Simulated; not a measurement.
# The self-interstitial N_i (4-fold void) in AlN (F-43m) at charge −3, part 2 of 2

One charge state (−3) of a self-interstitial in AlN (F-43m), run in a cell of 54 host atoms with 1 N put in.

Plane-wave PAW DFT, r2SCAN and PBEsol; relaxation and single points of a defect supercell at fixed charge in a uniform background.

So far: The starting structure; Relaxation, r2SCAN.

## 3. Single point

Level of this step: plane-wave PAW DFT, r2SCAN; single point of a charged defect supercell on the structure relaxed with r2SCAN.

The relaxed structure is kept and the sampling changed to a 2×2×2 shifted mesh. This run also reports how far each state near the gap is spread.

The sampling is now a 2×2×2 shifted mesh.

qm3.point/input.yaml

```yaml
crystal:
  checkpoint: "../qm3.relax.run"
  host: checkpoint
total_charge: -3
basis:
  ecutwfc: 500
  xc_grid: 2
hamiltonian:
  xc: r2scan
kpoints:
  mp_grid: { grid: [2, 2, 2], shift: [0.5, 0.5, 0.5] }
scf:
  occupations: { method: fermi_dirac, width: 0.01 }
  max_iter: 100
output:
  forces: true
  eigenvalues: true
  charged_corrections:
    epsilon: 4.64
    static_epsilon: 8.52
    defect_position: [0.25, 0.916667, 0.25]
  eigenstates: { localisation: true }
  populations: true
checkpoint:
  read: "../qm3.relax.run"
  write: "../qm3.point.run"
  compress: false
  write_wavefunctions: false
  write_every: 100000
```

Run with:

```bash
> dft run input.yaml --threads 4 --pin off --max-ram 7536MiB --backend cpu --events-out ev --progress --plain --runs-dir out
```

Numbers of over 12 decimals in the logs are rounded to 6 here.

Output:

```text
[...]
crystal.checkpoint: the structure is that of <dir>, a `relax` run, at its step 7: its result, under r2scan at a charge of -3 e; 55 atoms read, 0 with a starting moment; crystal.structure_sha256 for this input is
[...]
Crystal: 55 atoms, lattice volume = 563.217 Å³
Basis set: ecut = 500 eV, 14331 PW (Γ), exchange–correlation on 144×144×144 points (8 copies of the dense FFT grid, shifted against one another)
Bands: 167, of which v1, the nominal top of the filled ones, is band 112 counted from 1 (111 counted from 0)
Symmetry: 1 space group operations
[...]
k-points: 4 of 8 (time reversal used)
[...]
Stability of the state it starts from, as read at its close in the unpolarized treatment: not read negative (Ritz values of 1 − χ₀K, real part plus size of imaginary part, from 0.95 to 1.4, by its mixing steps under no symmetry)
[...]
SCF iter   7: F=-25417.673353 eV  HF=-25417.673353 eV  |F-HF|=3.63e-9  |Δ(HF+E_count)|=   1.61e-8  Δρ=1.38e-6  dr2=1.01e-8  dr2_τ=1.47e-9  ethr=4.46e-11  ⟨swp⟩=16.8  Hψ=4093  notcnv=0
SCF 1 converged in 7 iterations: F = -25417.673353 eV  dr2 = 1.01e-8
[...]
SCF converged after 7 iterations
Free energy (F): -25417.673353 eV
[...]
Internal energy: -25417.673353 eV  (E = F + TS)
E sigma→0 (E₀):  -25417.673353 eV
Fermi energy:    10.286408 eV
[...]
--- Forces (eV/Å), atoms counted from 1 ---
  atom   1  Al     0.02231841     0.06698869     0.02241694
  atom   2  N     -0.07988387    -0.08707557    -0.08278462
  atom   3  Al    -0.06639088     0.09371191     0.09381787
  [... 12 atoms left out ...]
  atom  16  N     -0.07953738    -0.08274566    -0.08588993
  [... 2 atoms left out ...]
  atom  19  Al     0.09314049     0.09311660    -0.06554585
  atom  20  N     -0.00122975    -0.00332910     0.01442888
  atom  21  Al    -0.03453553    -0.03273384    -0.03414504
  [... 10 atoms left out ...]
  atom  32  N     -0.08237414    -0.08158490    -0.08113095
  atom  33  Al     0.09521542    -0.06593477     0.09420879
  atom  34  N     -0.00214479     0.01242777    -0.00140639
  [... 20 atoms left out ...]
  atom  55  N     -0.00930772    -0.01269623    -0.01126345
  max |Σ_I F_I| component: 6.43e-2 eV/Å
--- Charged-cell corrections in eV (Makov–Payne, q = -3.000 e, ε = 4.640 of the electrons, 8.520 with the ions) ---
[...]
E_corr1          = +4.884205  (monopole, q²α_M/2εL)
  F Makov-Payne    = n/a  (the rows are of the electrons' constant alone; dft place-levels tells what screens the charge)
[...]
--- Band table (eV) ---
[...]
[... further k-points left out ...]
--- Löwdin populations: 55 sites ---
  site symbol       q [e]
     0     Al      1.9063
     1      N      6.0822
     2     Al      1.8846
  [... 12 atoms left out ...]
    15      N      6.0821
  [... 2 atoms left out ...]
    18     Al      1.8846
    19      N      6.0829
    20     Al      1.8837
  [... 10 atoms left out ...]
    31      N      6.0821
    32     Al      1.8846
    33      N      6.0828
  [... 20 atoms left out ...]
    54      N      6.3130
  spilling = 0.009255 (of n_electrons = 224.000000)
```

Wall time 44 s (4 threads of Arm Neoverse V1, shared host); peak memory 2.6 GiB.

The column dr2 measures how far the density is from self-consistency, as an energy; F and HF (Harris–Foulkes) agree once it is small.

Under r2SCAN at a 2×2×2 shifted mesh the largest force component on this structure is 0.10 eV/Å.

From eigenstates.tsv, first k-point; energies on the run's zero. The participation number counts the atoms that a state is spread over, of 55; bands count from 0.

```
spin  band  energy (eV)  occupation  participation  largest share on  share
both   106        6.843        2.00           10.3               N32   0.17
both   107        7.090        2.00           12.1               N40   0.17
both   108        7.091        2.00           12.1               N32   0.17
both   109        9.120        2.00            4.4               N55   0.45
both   110        9.221        2.00            4.7               N55   0.43
both   111        9.221        2.00            4.7               N55   0.43
both   112       11.767        0.00           44.7              Al13   0.03
both   113       11.990        0.00           48.9              Al13   0.04
both   114       11.990        0.00           48.9              Al13   0.04
both   115       12.170        0.00           51.1               N48   0.03
both   116       12.722        0.00           47.4              Al39   0.04
```

Under r2SCAN at the first k-point of a 2×2×2 shifted mesh, the highest filled state is spread over 5 of 55 atoms, and the lowest empty one, 2.55 eV above it, is spread over 45 of 55 atoms.

Valence electrons by atom (Löwdin), nearest atoms first, with the excess over far atoms of the same element, which can also hold differences between inequivalent host sites (the log counts sites from 0):

```
atom  distance from the centre (Å)  electrons  excess
 N55                          0.01      6.313   0.222
Al21                          1.75      1.884  -0.017
Al33                          1.75      1.885  -0.017
Al19                          1.76      1.885  -0.017
 Al3                          1.76      1.885  -0.017
 N32                          2.41      6.082  -0.009
 N34                          2.41      6.083  -0.008
 N16                          2.42      6.082  -0.008
```

## 4. Single point, PBEsol

PBEsol on the same structure is run to see how far the result rests on the functional, though not on the errors that semilocal functionals share.

qm3.pbesol/input.yaml

```yaml
crystal:
  checkpoint: "../qm3.relax.run"
  host: checkpoint
total_charge: -3
basis:
  ecutwfc: 420
  xc_grid: 2
hamiltonian:
  xc: pbesol
kpoints:
  mp_grid: { grid: [2, 2, 2], shift: [0.5, 0.5, 0.5] }
scf:
  occupations: { method: fermi_dirac, width: 0.01 }
  max_iter: 100
output:
  forces: true
  eigenvalues: true
  charged_corrections:
    epsilon: 4.64
    static_epsilon: 8.52
    defect_position: [0.25, 0.916667, 0.25]
checkpoint:
  write: "../qm3.pbesol.run"
  compress: false
  write_wavefunctions: false
  write_every: 100000
```

Output:

```text
[...]
Crystal: 55 atoms, lattice volume = 563.217 Å³
Basis set: ecut = 420 eV, 10969 PW (Γ), exchange–correlation on 128×128×128 points (8 copies of the dense FFT grid, shifted against one another)
Bands: 167, of which v1, the nominal top of the filled ones, is band 112 counted from 1 (111 counted from 0)
Symmetry: 1 space group operations
[...]
k-points: 4 of 8 (time reversal used)
[...]
SCF iter   1: F=—  HF=-24805.764165 eV  |F-HF|=—  |Δ(HF+E_count)|=         —  Δρ=2.93e-2  dr2=6.77e0  ethr=1.77e-3  ⟨swp⟩=6.0  Hψ=3052  notcnv=0  defer=116
[...]
SCF iter   4: F=—  HF=-24803.780634 eV  |F-HF|=—  |Δ(HF+E_count)|=   3.58e-2  Δρ=9.34e-4  dr2=5.01e-3  ethr=4.68e-5  ⟨swp⟩=2.8  Hψ=846  notcnv=0  defer=50
[...]
Internal energy: -24803.779899 eV  (E = F + TS)
E sigma→0 (E₀):  -24803.779899 eV
Fermi energy:    9.969635 eV
[...]
--- Forces (eV/Å), atoms counted from 1 ---
  atom   1  Al    -0.06466556     0.02238669    -0.06507293
  atom   2  N     -0.08099038     0.12469028    -0.08330488
  atom   3  Al     0.18136355    -0.15351617    -0.15363923
  [... 12 atoms left out ...]
  atom  16  N     -0.08060483    -0.08288064     0.12560791
  [... 2 atoms left out ...]
  atom  19  Al    -0.15346082    -0.15259511     0.18131503
  atom  20  N      0.00030760    -0.00057761    -0.19063608
  atom  21  Al     0.21244400     0.21506500     0.21342243
  [... 10 atoms left out ...]
  atom  32  N      0.12844459    -0.08167082    -0.08148877
  atom  33  Al    -0.15157427     0.18123174    -0.15188214
  atom  34  N     -0.00050502    -0.19233581     0.00089195
  [... 20 atoms left out ...]
  atom  55  N     -0.01762662    -0.02194963    -0.02051236
  max |Σ_I F_I| component: 5.09e-6 eV/Å
[...]
E_corr1          = +4.884205  (monopole, q²α_M/2εL)
[...]
--- Band table (eV) ---
[...]
[... further k-points left out ...]
[key lines of the parts left out:]
SCF converged after 9 iterations
Free energy (F): -24803.779899 eV
```

Run time: 20 s. Hardware: 4 threads; peak memory 1.9 GiB.

Under PBEsol at a 2×2×2 shifted mesh the largest force component on this structure is 0.22 eV/Å, so it isn't at rest in these settings. Filled and empty levels lie 1.50 eV apart.

From the caveats of place-levels on the r2SCAN run of this state at a 2×2×2 shifted mesh, each cut to its opening words:

- charge −3: it parts from the run at its places by a charge that spreads by about 1.4 Å along one vector (1.3 Å or more is wide), by its potential at epsilon 4.64, taken [...]
- charge −3: its alignment with the host at atomic sites is doubtful: the mean over the far sites moves by +0.1326 eV from their farther parts to their nearer, more than [...]
- charge −3: its displacements don't fall off away from the defect: farther atoms stand 0.013 Å off the host's places

## 5. Summary of results

```
charge                                                                 : −3
total moment                                                           : none, the run has no spin polarisation
energy gained in the first finished relaxation of this state as set up : 5.96 eV, from the start as set up
largest displacement from the places given at the start (r2SCAN)       : 0.23 Å
neighbours of N55 (r2SCAN)                                             : Al 1.75, Al 1.75, Al 1.75, Al 1.75, N 2.41, N 2.41, N 2.41, N 2.42, N 2.42, N 2.42 Å
highest filled state at the first k-point                              : spread over 5 of 55 atoms
lowest empty state at the first k-point                                : 2.55 eV above it, spread over 45 of 55 atoms
```

**Reading.** At charge −3 the cell relaxes by 5.96 eV from its start (a figure that depends in part on that start) in its first finished relaxation; after the last one (r2SCAN) atoms stand up to 0.23 Å from the places given at the start; at the first k-point the highest filled state is spread over 5 of 55 atoms and the lowest empty one lies 2.55 eV above it. place-levels (r2SCAN) holds charge −3 at 0 μB (lowest) and 2 μB (1.62 eV over the lowest), and puts (−2/−3) at 4.34 eV above the valence top, with a gap of 3.93 eV. The energy fell by 5.962 eV from the randomly displaced start; against the sites as typed, N32 ends farthest off, by 0.23 Å, once the mean shift is taken out. Against a neutral run at the same places, place-levels reads the difference in charge as wide (1.39 Å where it is widest against the cell, wide from 1.31 Å); the carrier so read can be that of either run. Under PBEsol at a 2×2×2 shifted mesh, the place-levels run that reads this state adds a band-filling term of -0.42 eV, which it does where it finds carriers beyond a band edge of the host. Limits: r2SCAN makes the gap too small and tends to spread out bound carriers.

[Logs are printed without paths, hosts, clocks, repeated set-up lines and the standing remarks that a program may print on its own settings, such as how far it seeks lower states.]

[Hosts, paths, dates, database ids (printed as entryN), source tags and the programs' standing remarks are cut or masked in the printed files.]

[A defect's name tells the site on which it was built; relaxed atoms can leave that site.]

[For some hosts the program warned that the k-mesh of the response run may be too coarse for force constants and the static dielectric constant; such warnings are not shown here.]
